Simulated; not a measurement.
System: Zr (P6_3/mmc), space group P6_3/mmc.

```xyz
2
Lattice="3.2346 0.0000 0.0000 -1.6173 2.8012 0.0000 0.0000 0.0000 5.1641" Properties=species:S:1:pos:R:3 pbc="T T T"
Zr    0.0000    1.8675    1.2910
Zr    1.6173    0.9337    3.8731
```

Computed with an electronic-structure code: DFT PBE, scalar-relativistic, plane waves, PAW. Settings: cutoff 420 eV, 6×6×3 k-mesh, Methfessel-Paxton occupations, smearing width 0.2 eV, 12×12×8 scattering mesh, electron occupations off, 2×2×1 q-mesh. The q mesh has one point along an axis, so branches along it are rough. The resistivity is not converged: the component that moves most changes by 22 % between the two finest meshes at 300 K.

In doubt: the program doubts the meshes or the phonons of the coupling sums, which bears on λ, Tc and transport values.

**Question.** What does the calculation give for the Eliashberg function α²F against phonon energy?

λ = 2∫α²F(ω)/ω dω weights soft modes most: the lower half of the spectrum holds 24 % of the area but 49 % of λ. The coupling constant from the curve is λ = 0.95; modes below 10.1 meV give half. The curve gives ω_log = 7.45 meV, against the program's 6.18 meV. The most distinct maxima of the Eliashberg function α²F (α²F) lie at 13.70, 16.84 and 18.72 meV, the highest at 16.8 meV.

The Eliashberg function α²F has structure finer than the step of the table below, so its rows give means over 1 meV, whole bins alone (the curve runs from 0.078 to 20.0 meV). Peaks (meV: height): α²F 13.7: 0.333, 16.8: 0.702, 18.7: 0.571; α²F tr 13.7: 0.430, 16.8: 0.721, 18.7: 0.546.

Eliashberg function α²F against phonon energy; means over each step:

```csv
phonon energy (meV),α²F,α²F tr
1,0.0406,0.0166
2,0.0579,0.0280
3,0.0488,0.0307
4,0.0549,0.0446
5,0.0802,0.0710
6,0.133,0.120
7,0.166,0.160
8,0.211,0.204
9,0.239,0.232
10,0.277,0.265
11,0.258,0.265
12,0.244,0.290
13,0.263,0.359
14,0.287,0.380
15,0.336,0.422
16,0.534,0.607
17,0.645,0.649
18,0.334,0.308
19,0.420,0.398
```

Run time: 36 s on 4 threads of Intel Xeon Platinum 8488C (Sapphire Rapids), shared host (DFPT phonons and electron-phonon coupling, PBE, Zr, 2 atoms, k-mesh 6×6×3, cutoff 420 eV, q-mesh 2×2×1, dense mesh 12×12×8).

[Logs are printed without paths, hosts, clocks, repeated set-up lines and the standing remarks that a program may print on its own settings, such as how far it seeks lower states.]

[Hosts, paths, dates, database ids (printed as entryN), source tags and the programs' standing remarks are cut or masked in the printed files.]
